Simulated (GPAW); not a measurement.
# Monolayer T-MgBr2: surface electronic structure

Wanted: the bands by layer, the work function or ionisation potential, and valence spectra of monolayer T-MgBr2.

Main program and level: GPAW 26.7.0; DFT, PBEsol, PAW datasets of GPAW, plane waves, scalar-relativistic.

## 1. Set-up

The cell holds 3 atoms: 2 Br and 1 Mg. Cell: a = 3.810 Å, b = 3.810 Å, c = 18.130 Å, α = 90.0°, β = 90.0°, γ = 120.0°. It derives from MgBr2. How the cell was made: sheets cut from a layered crystal; 1 sheet. Regions: L1, 1 atom (1 Br); L2, 1 atom (1 Mg); L3, 1 atom (1 Br). Vacuum lies along c.

Coordinates:

```cif
data_structure
_symmetry_space_group_name_H-M 'P 1'
_symmetry_Int_Tables_number 1
_cell_length_a 3.8100
_cell_length_b 3.8100
_cell_length_c 18.1300
_cell_angle_alpha 90.000
_cell_angle_beta 90.000
_cell_angle_gamma 120.000
_cell_volume 227.92
loop_
_atom_site_label
_atom_site_type_symbol
_atom_site_fract_x
_atom_site_fract_y
_atom_site_fract_z
_atom_site_occupancy
Br1 Br 0.33333 0.66667 0.58632 1
Mg2 Mg 0.00000 0.00000 0.50000 1
Br3 Br 0.66667 0.33333 0.41368 1
```

## 2. Relaxation

Levels and vacuum steps follow bond lengths, so the atoms are relaxed first.

run.py reads:

```python
import json
import numpy as np
from ase import Atoms
from ase.parallel import paropen
from gpaw import GPAW, PW, FermiDirac, Mixer, MixerDif, setup_paths
from ase.constraints import FixAtoms
from ase.optimize import BFGS
from ase.filters import FrechetCellFilter

setup_paths.insert(0, '.')
atoms = Atoms(['Br', 'Mg', 'Br'],
              cell=[[3.81, 0.0, 0.0], [-1.905, 3.299557, 0.0], [0.0, 0.0, 18.13]],
              scaled_positions=[[0.333333, 0.666667, 0.586321], [0.0, 0.0, 0.5], [0.666667, 0.333333, 0.413679]],
              pbc=(True, True, True))
params = dict(mode=PW(420),
              xc='PBEsol',
              kpts={'size': (6, 6, 1), 'gamma': True},
              occupations=FermiDirac(0.02),
              nbands=-8,
              maxiter=200,
              txt='gs.txt',
              mixer=Mixer(0.05, 8, 80))
atoms.calc = calc = GPAW(**params)
opt = BFGS(FrechetCellFilter(atoms, mask=[1, 1, 0, 0, 0, 1]), trajectory='relax.traj', logfile='relax.log')
done = opt.run(fmax=0.03, steps=45)
atoms.get_potential_energy()
ef = calc.get_fermi_level()
nk, ns = len(calc.get_ibz_k_points()), calc.get_number_of_spins()
out = dict(free=atoms.get_potential_energy(force_consistent=True), ef=ef, nel=calc.get_number_of_electrons(), cell=atoms.cell[:], frac=atoms.get_scaled_positions(wrap=False),
           eig=[[calc.get_eigenvalues(k, s) for k in range(nk)] for s in range(ns)], forces=atoms.get_forces(apply_constraint=False), done=bool(done))
out['v'] = calc.get_electrostatic_potential().mean(axis=(0, 1))
with paropen('out.json', 'w') as f:
    json.dump(out, f, default=lambda a: a.tolist())
```

Launch:

```bash
> gpaw-setup -f PBEsol Br > setup.log
> gpaw-setup -f PBEsol Mg > setup.log
> OMP_NUM_THREADS=1 mpirun -n 4 gpaw python run.py > run.log
```

Numbers of over 12 decimals in the logs are rounded to 6 here.

What it wrote:

```text
__  _  _
 | _ |_)|_||  |
 |__||  | ||/\| - 26.7.0

units:  Angstrom and eV
cores:  4
OpenMP: True

Versions:

Paths:

Git-hashes:

OMP_NUM_THREADS: 1

Environment variables:
  GPAW_CPUPY:          False
  GPAW_DEBUG:          False
  GPAW_MPI_BACKEND:    cgpaw
  GPAW_MPI_OPTIONS:    None
  GPAW_NO_C_EXTENSION: False
  GPAW_NO_GPU_MPI:     False
  GPAW_TRACE:          False
  GPAW_USE_GPUS:       False

Input parameters:
  mode=PW(ecut=420.0),
  kpts=MonkhorstPack(size=(6, 6, 1), gamma=True),
  maxiter=200,
  mixer=Pulay(name='pulay', nmaxold=8, beta=0.05, weight=80, sigma=0.015, g_ss=None),
  nbands=-8,
  occupations=Occupations(name='fermi-dirac', width=0.02, fixmagmom=False),
  xc=XC(name='PBEsol')

Diagonalizing LCAO Hamiltonian
Converting LCAO to pw mode

         Br

       Mg
             Br

Atoms  # Å, Bohr magnetons
|   | symbol |         x |        y |         z |    initial magnetic moments |
|---|--------|-----------|----------|-----------|-----------------------------|
| 0 |     Br | -0.000002 | 2.199706 | 10.630000 | ( 0.0000,  0.0000,  0.0000) |
| 1 |     Mg |  0.000000 | 0.000000 |  9.065000 | ( 0.0000,  0.0000,  0.0000) |
| 2 |     Br |  1.905002 | 1.099851 |  7.500000 | ( 0.0000,  0.0000,  0.0000) |

Unit cell  # Å
| periodic |         x |        y |         z |   lengths |     angles |
|----------|-----------|----------|-----------|-----------|------------|
|      yes |  3.810000 | 0.000000 |  0.000000 |  3.810000 |  90.000000 |
|      yes | -1.905000 | 3.299557 |  0.000000 |  3.810000 |  90.000000 |
|      yes |  0.000000 | 0.000000 | 18.130000 | 18.130000 | 119.999998 |

Number of symmetries: 2
Symmetry operations  # r_c * U_cc + t_c -> r_c
|   | kind |            matrix            |
|---|------|------------------------------|
| 0 |  E   |  1, 0, 0,  0, 1, 0,  0, 0, 1 |
| 1 |  i   | -1, 0, 0,  0,-1, 0,  0, 0,-1 |

BZ-sampling:
  Number of BZ points: 36
  Number of IBZ points: 20

  Monkhorst-Pack size: [6, 6, 1]
  Monkhorst-Pack shift: [0.083333, 0.083333, 0.0]

K-points  # in reciprocal-cell coordinates
|     |                                coordinates |     weight |
|-----|--------------------------------------------|------------|
|   0 | (  0.00000000,   0.00000000,   0.00000000) | 0.02777778 |
|   1 | (  0.00000000,   0.16666667,   0.00000000) | 0.05555556 |
|   2 | (  0.00000000,   0.33333333,   0.00000000) | 0.05555556 |
|   3 | (  0.00000000,   0.50000000,   0.00000000) | 0.02777778 |
|   4 | (  0.16666667,  -0.33333333,   0.00000000) | 0.05555556 |
|   5 | (  0.16666667,  -0.16666667,   0.00000000) | 0.05555556 |
|   6 | (  0.16666667,   0.00000000,   0.00000000) | 0.05555556 |
|   7 | (  0.16666667,   0.16666667,   0.00000000) | 0.05555556 |
|   8 | (  0.16666667,   0.33333333,   0.00000000) | 0.05555556 |
|   9 | (  0.16666667,   0.50000000,   0.00000000) | 0.05555556 |
| ... |                                            |            |
|  19 | (  0.50000000,   0.50000000,   0.00000000) | 0.02777778 |

Plane wave coefficients: 4495
Cutoff: 420.0 eV

Spin-components: 1 (collinear spins)
Bands:           20
Projectors:      15
Spin-degeneracy: 2
Datatype:        complex128

  Storage: CPU
  Wave functions: 28_345_600 bytes (7_086_400 per core)
  Projectors: 31_180_160 bytes (7_795_040 per core)

Parallelization:
  kpt:    4
  domain: 1
  band:   1

Density:
  Valence electrons: 24.0
  Components: 1
  Grid points: [20 20 90]
  Charge: 0.0  # |e|

Potential:
  Grid points: [20 20 90]

species:
  Br:
    name:    Bromine
    Z:       35.0
    valence: 7
    core:    28
    charge:  0.0  # [|e|]
    compensation charges:
      type: gauss
      rc: 0.35  # [Å]
      lmax: 2
    cutoffs:
      filter: 1.98  # [Å]
      core: 2.38  # [Å]
    projectors
    | kind |    occ | energy [eV] | rcut [Å] |
    |------|--------|-------------|----------|
    |   4s |  2.000 |     -20.120 |    1.111 |
    |   4p |  5.000 |      -7.856 |    1.111 |
    |    s |        |       7.091 |    1.111 |
    |    p |        |      19.355 |    1.111 |
    |    d |        |       0.000 |    1.111 |

    Using partial waves for Br as LCAO basis

  Mg:
    name:    Magnesium
    Z:       12.0
    valence: 10
    core:    2
    charge:  0.0  # [|e|]
    compensation charges:
      type: gauss
      rc: 0.33  # [Å]
      lmax: 2
    cutoffs:
      filter: 1.86  # [Å]
      core: 0.54  # [Å]
    projectors
    | kind |    occ | energy [eV] | rcut [Å] |
    |------|--------|-------------|----------|
    |   2s |  2.000 |     -79.588 |    1.090 |
    |   3s |  2.000 |      -4.679 |    1.090 |
    |   2p |  6.000 |     -46.550 |    1.085 |
    |   3p |  0.000 |      -1.306 |    1.085 |
    |    d |        |       0.000 |    1.037 |

    Using partial waves for Mg as LCAO basis

Reference energy: -147148.398459  # eV

eigensolver:
  PPCG
  Converge bands: occupied
  niter=2

density mixing:
  Pulay-Mixer
  Linear mixing parameters: 0.05
  Old densities: 8
  Fourier metric: weight=80, sigma=0.015

occupation numbers:
  Fermi-Dirac:
    width: 0.0200  # eV

poisson solver:
  ecut: 3360.0  # eV

xc functional:
  name: PBEsol with 2 nearest neighbor stencil

Initialization done in: 0.934 s

convergence criteria:
- Maximum [total energy] change in last 3 cyles: 0.0005 eV / valence electron
- Maximum integral of absolute [dens]ity change: 0.0001 electrons / valence electron
- Maximum integral of absolute [eigenst]ate change: 4e-08 eV^2 / valence electron
maximum number of iterations: 200

SCF iterations
|iter     |     time |      energy | eigst |  dens |
|---------|----------|-------------|-------|-------|
|iter:   1|       0s |  -10.105995 | -0.40 |       |
|iter:   2|       1s |  -10.077568 | -1.89 | -1.34 |
|iter:   3|       1s |   -9.947417 | -1.90 | -1.37 |
|iter:   4|       2s |   -9.945547 | -2.66 | -1.68 |
|iter:   5|       3s |   -9.945403c| -2.56 | -1.77 |
|iter:   6|       3s |   -9.946239c| -3.03 | -2.19 |
|iter:   7|       4s |   -9.944016c| -3.71 | -2.43 |
|iter:   8|       5s |   -9.944007c| -4.57 | -3.15 |
|iter:   9|       5s |   -9.944007c| -5.02 | -3.44 |
|iter:  10|       6s |   -9.944009c| -5.45 | -3.86 |
|iter:  11|       7s |   -9.944009c| -5.87 | -4.10c|
|iter:  12|       8s |   -9.944009c| -6.22 | -4.82c|
|iter:  13|       8s |   -9.944009c| -6.62 | -5.37c|
|iter:  14|       9s |   -9.944009c| -6.96 | -5.74c|
|iter:  15|      10s |   -9.944009c| -7.36 | -5.85c|
|iter:  16|      10s |   -9.944009c| -7.69c| -6.68c|

Converged in 16 steps
SCF loop duration: 10.716 s (0.670 s/step)
[...]
Coulomb:         -11.800530
  Zero:             -0.114953
  External:          0.000000
  Xc:              -10.889736
  Entropy:          -0.000000
  Spinorbit:         0.000000
  ----------------------------
  Free energy:      -9.961910
  Extrapolated:     -9.961910

dipole moment: (-2.722693, -4.715842, -0.000027)  # |e|*Ang

Fermi level: -2.153
Eigenvalues  # (at kpt = [0.000, 0.000, 0.000])
| band index |      eig [eV] | occ [0-2] |
|------------|---------------|-----------|
[...]
|        ... |               |           |
[...]
Gap: 4.829 eV
Transition (v -> c):
  (s=0, k=0, n=11, [0.00, 0.00, 0.00]) -> (s=0, k=0, n=12, [0.00, 0.00, 0.00])
No difference between direct/indirect transitions

Stress tensor  # eV/Ang^3
|         x |         y |         z |
|-----------|-----------|-----------|
[...]
Stress computation time: 0.789  # s

Forces  # eV/Ang
|        x |        y |        z |
|----------|----------|----------|
|  0.00000 | -0.00000 | -0.03031 |  # Br   0
|  0.00000 |  0.00000 |  0.00000 |  # Mg   1
| -0.00000 |  0.00000 |  0.03031 |  # Br   2

Force computation time: 0.078  # s
Interpolating wave functions to new cell

        Br

       Mg
            Br

Atoms  # Å, Bohr magnetons
|   | symbol |         x |         y |         z |    initial magnetic moments |
|---|--------|-----------|-----------|-----------|-----------------------------|
| 0 |     Br | -0.000006 |  2.192395 | 10.579981 | ( 0.0000,  0.0000,  0.0000) |
| 1 |     Mg | -0.000000 | -0.000000 |  9.065000 | ( 0.0000,  0.0000,  0.0000) |
| 2 |     Br |  1.898674 |  1.096194 |  7.550019 | ( 0.0000,  0.0000,  0.0000) |

Unit cell  # Å
| periodic |         x |         y |         z |   lengths |     angles |
|----------|-----------|-----------|-----------|-----------|------------|
|      yes |  3.797357 | -0.000012 |  0.000000 |  3.797357 |  90.000000 |
|      yes | -1.898689 |  3.288601 |  0.000000 |  3.797357 |  90.000000 |
|      yes |  0.000000 |  0.000000 | 18.130000 | 18.130000 | 120.000379 |

Number of symmetries: 2
Symmetry operations  # r_c * U_cc + t_c -> r_c
|   | kind |            matrix            |
|---|------|------------------------------|
| 0 |  E   |  1, 0, 0,  0, 1, 0,  0, 0, 1 |
| 1 |  i   | -1, 0, 0,  0,-1, 0,  0, 0,-1 |

BZ-sampling:
  Number of BZ points: 36
  Number of IBZ points: 20

  Monkhorst-Pack size: [6, 6, 1]
  Monkhorst-Pack shift: [0.083333, 0.083333, 0.0]

K-points  # in reciprocal-cell coordinates
|     |                                coordinates |     weight |
|-----|--------------------------------------------|------------|
[...]
|   3 | (  0.00000000,   0.50000000,   0.00000000) | 0.02777778 |
|   4 | (  0.16666667,  -0.33333333,   0.00000000) | 0.05555556 |
|   5 | (  0.16666667,  -0.16666667,   0.00000000) | 0.05555556 |
|   6 | (  0.16666667,   0.00000000,   0.00000000) | 0.05555556 |
|   7 | (  0.16666667,   0.16666667,   0.00000000) | 0.05555556 |
|   8 | (  0.16666667,   0.33333333,   0.00000000) | 0.05555556 |
|   9 | (  0.16666667,   0.50000000,   0.00000000) | 0.05555556 |
| ... |                                            |            |
|  19 | (  0.50000000,   0.50000000,   0.00000000) | 0.02777778 |

Plane wave coefficients: 4461
Cutoff: 420.0 eV

Spin-components: 1 (collinear spins)
Bands:           20
Projectors:      15
Spin-degeneracy: 2
Datatype:        complex128

  Storage: CPU
  Wave functions: 28_268_800 bytes (7_067_200 per core)
  Projectors: 31_095_680 bytes (7_773_920 per core)

Parallelization:
  kpt:    4
  domain: 1
  band:   1

Density:
  Valence electrons: 24.0
  Components: 1
  Grid points: [18 18 90]
  Charge: 0.0  # |e|

Potential:
  Grid points: [18 18 90]

species:
  Br:
    name:    Bromine
    Z:       35.0
    valence: 7
    core:    28
    charge:  0.0  # [|e|]
    compensation charges:
      type: gauss
      rc: 0.35  # [Å]
      lmax: 2
    cutoffs:
      filter: 1.98  # [Å]
      core: 2.38  # [Å]
    projectors
    | kind |    occ | energy [eV] | rcut [Å] |
    |------|--------|-------------|----------|
    |   4s |  2.000 |     -20.120 |    1.111 |
    |   4p |  5.000 |      -7.856 |    1.111 |
    |    s |        |       7.091 |    1.111 |
    |    p |        |      19.355 |    1.111 |
    |    d |        |       0.000 |    1.111 |

    Using partial waves for Br as LCAO basis

  Mg:
    name:    Magnesium
    Z:       12.0
    valence: 10
    core:    2
    charge:  0.0  # [|e|]
    compensation charges:
      type: gauss
      rc: 0.33  # [Å]
      lmax: 2
    cutoffs:
      filter: 1.86  # [Å]
      core: 0.54  # [Å]
    projectors
    | kind |    occ | energy [eV] | rcut [Å] |
    |------|--------|-------------|----------|
    |   2s |  2.000 |     -79.588 |    1.090 |
    |   3s |  2.000 |      -4.679 |    1.090 |
    |   2p |  6.000 |     -46.550 |    1.085 |
    |   3p |  0.000 |      -1.306 |    1.085 |
    |    d |        |       0.000 |    1.037 |

    Using partial waves for Mg as LCAO basis

Reference energy: -147148.398459  # eV

eigensolver:
  PPCG
  Converge bands: occupied
  niter=2

density mixing:
  Pulay-Mixer
  Linear mixing parameters: 0.05
  Old densities: 8
  Fourier metric: weight=80, sigma=0.015

occupation numbers:
  Fermi-Dirac:
    width: 0.0200  # eV

poisson solver:
  ecut: 3360.0  # eV

xc functional:
  name: PBEsol with 2 nearest neighbor stencil

Initialization done in: 0.362 s

convergence criteria:
- Maximum [total energy] change in last 3 cyles: 0.0005 eV / valence electron
- Maximum integral of absolute [dens]ity change: 0.0001 electrons / valence electron
- Maximum integral of absolute [eigenst]ate change: 4e-08 eV^2 / valence electron
maximum number of iterations: 200

SCF iterations
|iter     |     time |      energy | eigst |  dens |
|---------|----------|-------------|-------|-------|
|iter:   1|      57s |   -9.974788 | -1.99 |       |
|iter:   2|      58s |   -9.971406 | -4.08 | -2.11 |
|iter:   3|      59s |   -9.962505 | -3.05 | -2.18 |
|iter:   4|      60s |   -9.962465c| -5.02 | -2.93 |
|iter:   5|      60s |   -9.962419c| -5.07 | -3.03 |
|iter:   6|      61s |   -9.962423c| -6.35 | -3.54 |
|iter:   7|      62s |   -9.962442c| -6.66 | -3.58 |
|iter:   8|      63s |   -9.962442c| -7.15 | -4.36c|
|iter:   9|      64s |   -9.962442c| -7.49c| -4.60c|

Converged in 9 steps
SCF loop duration: 7.205 s (0.801 s/step)
Energy contributions relative to reference atoms: (reference = -147148.398459)

Energy contributions:
  Kinetic:          12.867289
  Coulomb:         -11.820699
  Zero:             -0.115777
  External:          0.000000
  Xc:              -10.893255
  Entropy:          -0.000000
  Spinorbit:         0.000000
  ----------------------------
  Free energy:      -9.962442
  Extrapolated:     -9.962442

dipole moment: (-2.724800, -4.719492, -0.000027)  # |e|*Ang

Fermi level: -2.104
Eigenvalues  # (at kpt = [0.000, 0.000, 0.000])
| band index |      eig [eV] | occ [0-2] |
|------------|---------------|-----------|
[...]
|        ... |               |           |
[...]
|         15 |         2.759 |     0.000 |
|         16 |         3.743 |     0.000 |
|         17 |         4.602 |     0.000 |
|         18 |         4.602 |     0.000 |
|         19 |         4.840 |     0.000 |

Gap: 4.834 eV
Transition (v -> c):
  (s=0, k=0, n=11, [0.00, 0.00, 0.00]) -> (s=0, k=0, n=12, [0.00, 0.00, 0.00])
No difference between direct/indirect transitions

Stress tensor  # eV/Ang^3
|        x |         y |         z |
|----------|-----------|-----------|
| 0.000107 |  0.000000 |  0.000000 |
| 0.000000 |  0.000107 | -0.000000 |
| 0.000000 | -0.000000 |  0.001129 |

Stress computation time: 0.758  # s

Forces  # eV/Ang
|        x |        y |        z |
|----------|----------|----------|
| -0.00000 |  0.00000 | -0.01909 |  # Br   0
|  0.00000 |  0.00000 |  0.00000 |  # Mg   1
|  0.00000 | -0.00000 |  0.01909 |  # Br   2

Force computation time: 0.067  # s
```

Elapsed: 68 s, on 4 MPI ranks of Arm Neoverse V1, shared host; 4.5 min of CPU time.

Step by step:

| step | energy less that of the first step (eV) | largest force (eV/Å) | volume (Å³) |
| --- | --- | --- | --- |
| 1 | 0.0000 | 0.3289 | 227.92 |
| 2 | -0.0035 | 0.2994 | 227.51 |
| 3 | -0.0151 | 0.0161 | 223.97 |
| 4 | -0.0159 | 0.0218 | 224.50 |
| 5 | -0.0161 | 0.0265 | 224.64 |
| 6 | -0.0179 | 0.0303 | 226.06 |
| 7 | -0.0184 | 0.0191 | 226.41 |

| cell as run | before | after | change |
| --- | --- | --- | --- |
| a (Å) | 3.810 | 3.797 | -0.3 % |
| b (Å) | 3.810 | 3.797 | -0.3 % |

The atoms that moved most (Å, along periodic axes as changes of fractional coordinates times the final cell, across vacuum about the mean position):

| atom | dx | dy | dz | length |
| --- | --- | --- | --- | --- |
| Br3 | 0.000 | 0.000 | 0.050 | 0.050 |
| Br1 | 0.000 | 0.000 | -0.050 | 0.050 |

The relaxed structure:

```xyz
3
Lattice="3.7974 0.0000 0.0000 -1.8987 3.2886 0.0000 0.0000 0.0000 18.1300" Properties=species:S:1:pos:R:3
Br    0.0000    2.1924   10.5800
Mg    0.0000    0.0000    9.0650
Br    1.8987    1.0962    7.5500
```

Numbers from this step:

- free energy: -9.962 eV
- Fermi energy: -2.104 eV
- gap on the k-mesh: 4.834 eV
- ionisation potential, upper face: 7.316 eV
- upper vacuum level less the lowest empty level (Kohn–Sham affinity): 2.482 eV
- ionisation potential, lower face: 7.316 eV

The relaxation ends with a reported largest force of 0.019 eV/Å.

[end of part 1 of 3]

[Logs are printed without paths, hosts, clocks, repeated set-up lines and the standing remarks that a program may print on its own settings, such as how far it seeks lower states.]

[Hosts, paths, dates, database ids (printed as entryN), source tags and the programs' standing remarks are cut or masked in the printed files.]

[Maps of the electrostatic potential energy from the unnamed code leave out the sawtooth potential of an applied field or a dipole correction, so their vacuum need not be flat; work functions include it.]
